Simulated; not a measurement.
# Collinear magnetic orders of GdCuSb2

Does GdCuSb2 prefer parallel or opposed moments?

Calculated with an electronic-structure code; PBEsol with U = 6 eV on Gd f; plane-wave spin-polarised DFT, collinear, default PAW files, self-consistent single point.

Report form: the programs' logs are mostly left out.

In doubt: couplings from runs with rigid moments are approximate, which bears on exchange couplings and what follows from them.

## 1. The starting structure

Symmetry: P4/nmm, No. 129, tetragonal system. The conventional cell has a = 4.304 Å, b = 4.304 Å, c = 9.998 Å, α = 90.00°, β = 90.00°, γ = 90.00°. Nearest to Gd lie 8 Sb at 3.20 to 3.28 Å and 4 Cu at 3.32 Å. Nearest to Cu lie 4 Sb at 2.65 Å and 4 Cu at 3.04 Å and 4 Gd at 3.32 Å. Nearest to Sb lie 4 Cu at 2.65 Å and 4 Gd at 3.20 Å. Nearest to Sb lie 4 Sb at 3.04 Å and 4 Gd at 3.28 Å. Farther neighbours are not listed.

## 2. Start 1: ferro ++

The first start has every moment pointing the same way.

File input.yaml:

```yaml
crystal:
  lattice:
    - [4.30352829, 0.0, 0.0]
    - [0.0, 4.30352829, 0.0]
    - [0.0, 0.0, 9.99834634]
  atoms:
    - { symbol: Gd, position: [0.0, 0.5, 0.75267726], spin: 7.0 }
    - { symbol: Gd, position: [0.5, 0.0, 0.24732274], spin: 7.0 }
    - { symbol: Cu, position: [0.0, 0.0, 0.5] }
    - { symbol: Cu, position: [0.5, 0.5, 0.5] }
    - { symbol: Sb, position: [0.0, 0.5, 0.34540895] }
    - { symbol: Sb, position: [0.5, 0.0, 0.65459105] }
    - { symbol: Sb, position: [0.0, 0.0, 0.0] }
    - { symbol: Sb, position: [0.5, 0.5, 0.0] }
magnetization:
  spin_polarized: true
kpoints:
  mp_grid: { grid: [10, 10, 6] }
hamiltonian:
  xc: pbesol
  hubbard:
    sites: [{ species: Gd, l: f, u_eff: 6.0 }]
    projectors: ortho-atomic
scf:
  occupations: { method: fermi_dirac, width: 0.15 }
checkpoint:
  write: ground.run
  compress: false
  write_wavefunctions: false
  write_every: 100000
```

Command:

```console
dft run input.yaml --threads 4 --pin off --max-ram 8192MiB --backend cpu --events-out ev --progress --plain --runs-dir out
```

Wall time 70 s (4 threads of Arm Neoverse V2, shared host); peak memory 2.5 GiB.

Site moment by atom:

| atom | site moment (μB) |
| --- | --- |
| Gd1 | 7.09 |
| Gd2 | 7.09 |
| Cu3 | -0.02 |
| Cu4 | -0.02 |
| Sb5 | -0.03 |
| Sb6 | -0.03 |
| Sb7 | -0.03 |
| Sb8 | -0.03 |

The run ends ferromagnetic, with moments up to 7.09 μB.

## 3. Run 2 (antiferro q=(1/2,1/2,0) +−+−)

Wavevectors q are in fractions of the reciprocal vectors of the first cell as typed.

Opposed moments come next; the k mesh has the same density, so that energies compare.

The cell is doubled to 16 atoms to hold this order.

input.yaml, the sections that differ from step 2:

```yaml
crystal:
  lattice:
    - [8.60705658, 0.0, 0.0]
    - [4.30352829, 4.30352829, 0.0]
    - [0.0, 0.0, 9.99834634]
  atoms:
    - { symbol: Gd, position: [0.75, 0.5, 0.75267726], spin: 7.0 }
    - { symbol: Gd, position: [0.25, 0.5, 0.75267726], spin: -7.0 }
    - { symbol: Gd, position: [0.25, 0.0, 0.24732274], spin: 7.0 }
    - { symbol: Gd, position: [0.75, 0.0, 0.24732274], spin: -7.0 }
    - { symbol: Cu, position: [0.0, 0.0, 0.5] }
    - { symbol: Cu, position: [0.5, 0.0, 0.5] }
    - { symbol: Cu, position: [0.0, 0.5, 0.5] }
    - { symbol: Cu, position: [0.5, 0.5, 0.5] }
    - { symbol: Sb, position: [0.75, 0.5, 0.34540895] }
    - { symbol: Sb, position: [0.25, 0.5, 0.34540895] }
    - { symbol: Sb, position: [0.25, 0.0, 0.65459105] }
    - { symbol: Sb, position: [0.75, 0.0, 0.65459105] }
    - { symbol: Sb, position: [0.0, 0.0, 0.0] }
    - { symbol: Sb, position: [0.5, 0.0, 0.0] }
    - { symbol: Sb, position: [0.0, 0.5, 0.0] }
    - { symbol: Sb, position: [0.5, 0.5, 0.0] }
kpoints:
  mp_grid: { grid: [5, 10, 6] }
# magnetization, hamiltonian, scf, checkpoint: as in step 2
```

Wall time 5 min (4 threads); peak memory 5.9 GiB.

Residual by cycle:

cycle, log10 residual and a bar from the least value:
```
        1        3.0 ##############################
        2        2.1 ######################
        3        1.5 ################
        4        0.3 #####
        5        0.4 ######
        6       -0.3
```

The run was cut off at its time limit.

After 6 cycles the residual stands at 0.56.

## 4. Start 3: antiferro +−

A self-consistent run from these starting moments shows which magnetic state they lead to.

input.yaml, the sections that differ from step 3:

```yaml
crystal:
  lattice:
    - [4.30352829, 0.0, 0.0]
    - [0.0, 4.30352829, 0.0]
    - [0.0, 0.0, 9.99834634]
  atoms:
    - { symbol: Gd, position: [0.0, 0.5, 0.75267726], spin: 7.0 }
    - { symbol: Gd, position: [0.5, 0.0, 0.24732274], spin: -7.0 }
    - { symbol: Cu, position: [0.0, 0.0, 0.5] }
    - { symbol: Cu, position: [0.5, 0.5, 0.5] }
    - { symbol: Sb, position: [0.0, 0.5, 0.34540895] }
    - { symbol: Sb, position: [0.5, 0.0, 0.65459105] }
    - { symbol: Sb, position: [0.0, 0.0, 0.0] }
    - { symbol: Sb, position: [0.5, 0.5, 0.0] }
kpoints:
  mp_grid: { grid: [10, 10, 6] }
# magnetization, hamiltonian, scf, checkpoint: as in step 3
```

Run time: 2.1 min. Hardware: 4 threads; peak memory 2.5 GiB; 8.2 min of CPU time.

Site moment by atom:

| atom | site moment (μB) |
| --- | --- |
| Gd1 | 7.11 |
| Gd2 | -7.11 |
| Cu3 | 0.00 |
| Cu4 | 0.00 |
| Sb5 | 0.02 |
| Sb6 | -0.02 |
| Sb7 | 0.00 |
| Sb8 | 0.00 |

The run ends antiferromagnetic, with moments up to 7.11 μB, 0.980 meV an atom below the first run in free energy.

## 5. Order 4, typed as antiferro q=(0,0,1/2) +−+−

The cell is doubled to 16 atoms to hold this order.

input.yaml, the sections that differ from step 4:

```yaml
crystal:
  lattice:
    - [4.30352829, 0.0, 0.0]
    - [0.0, 4.30352829, 0.0]
    - [0.0, 0.0, 19.99669268]
  atoms:
    - { symbol: Gd, position: [0.0, 0.5, 0.37633863], spin: 7.0 }
    - { symbol: Gd, position: [0.0, 0.5, 0.87633863], spin: -7.0 }
    - { symbol: Gd, position: [0.5, 0.0, 0.12366137], spin: 7.0 }
    - { symbol: Gd, position: [0.5, 0.0, 0.62366137], spin: -7.0 }
    - { symbol: Cu, position: [0.0, 0.0, 0.25] }
    - { symbol: Cu, position: [0.0, 0.0, 0.75] }
    - { symbol: Cu, position: [0.5, 0.5, 0.25] }
    - { symbol: Cu, position: [0.5, 0.5, 0.75] }
    - { symbol: Sb, position: [0.0, 0.5, 0.172704475] }
    - { symbol: Sb, position: [0.0, 0.5, 0.672704475] }
    - { symbol: Sb, position: [0.5, 0.0, 0.327295525] }
    - { symbol: Sb, position: [0.5, 0.0, 0.827295525] }
    - { symbol: Sb, position: [0.0, 0.0, 0.0] }
    - { symbol: Sb, position: [0.0, 0.0, 0.5] }
    - { symbol: Sb, position: [0.5, 0.5, 0.0] }
    - { symbol: Sb, position: [0.5, 0.5, 0.5] }
kpoints:
  mp_grid: { grid: [10, 10, 3] }
# magnetization, hamiltonian, scf, checkpoint: as in step 4
```

Wall time 4.9 min (4 threads); peak memory 4.7 GiB.

Residual by cycle:

cycle, log10 residual and a bar from the least value:
```
        1        3.0 ##############################
        2        2.1 ##########################
        3        1.6 ########################
        4        0.3 ###################
        5        0.5 ####################
        6       -0.2 #################
        7       -0.5 ################
        8       -1.6 ###########
        9       -2.4 ########
       10       -2.3 ########
       11       -3.3 #####
       12       -4.4
```

The run was cut off at its time limit.

After 12 cycles the residual stands at 3.9e-5.

The program's message: “Error: SIGTERM received: cancelled by the caller after 12 completed SCF iterations”

## 6. Energies of the orders

Lowest of the starts tried; no proof of the ground state. Ranking, by row:

| typed order | final state | order kept | energy over the lowest (meV an atom) | energy (meV a magnetic atom) | largest moment (μB) | net moment (μB a cell) | atoms |
| --- | --- | --- | --- | --- | --- | --- | --- |
| antiferro +- | antiferromagnetic | yes | 0 | 0 | 7.108 | 0 | 8 |
| ferro ++ | ferromagnetic | yes | 0.98 | 3.918 | 7.088 | 14.09 | 8 |

## 7. Outcome

```yaml
lowest_state_found: antiferromagnetic (typed antiferro +−)
largest_site_moment_in_that_state: 7.11 μB
net_moment_a_cell_in_that_state: 0 μB
next_state: ferromagnetic, 3.92 meV a magnetic atom higher
```

In words: Of the runs that finished, the antiferromagnetic state from the start «antiferro +−» lies lowest, with moments up to 7.11 μB, 3.9 meV a magnetic atom below the next, a ferromagnetic state. The moments on Gd change by no more than 1 % between the orders, so they keep their size. A coupling run on the lowest state with moments reads a negative rotation (-4.2 meV a cell at q = (0.00, 0.36, -0.50) of its cell, a point of a coarse mesh), so another order, collinear or not, may lie lower; for orders in the ranking the self-consistent energies outweigh this reading. Not in the ranking, since the run did not finish: «antiferro q=(1/2,1/2,0) +−+−» and «antiferro q=(0,0,1/2) +−+−».

What this leaves open: Only free energies at a smearing of 0.15 eV are compared; with states at the Fermi level the differences shift at zero width. Only 2 distinct end states were reached, which is no proof of the ground state: further patterns and wavevectors are not in the ranking. The cell is a computed entry of a database, at its computed volume; whether it is the phase that this substance takes at low temperature was not checked, so the results belong to this structure alone. The 4f shell is half filled, so it carries no orbital moment to first order.

[Logs and program files are shortened in this print: banners, set-up blocks, solver, clock and traceback lines can be left out without a mark of their own.]

[Logs are printed without paths, hosts, clocks, repeated set-up lines and the standing remarks that a program may print on its own settings, such as how far it seeks lower states.]

[Hosts, paths, dates, database ids (printed as entryN), source tags and the programs' standing remarks are cut or masked in the printed files.]

[Where a cell is said to come from a database of computed structures, the database is the Materials Project.]
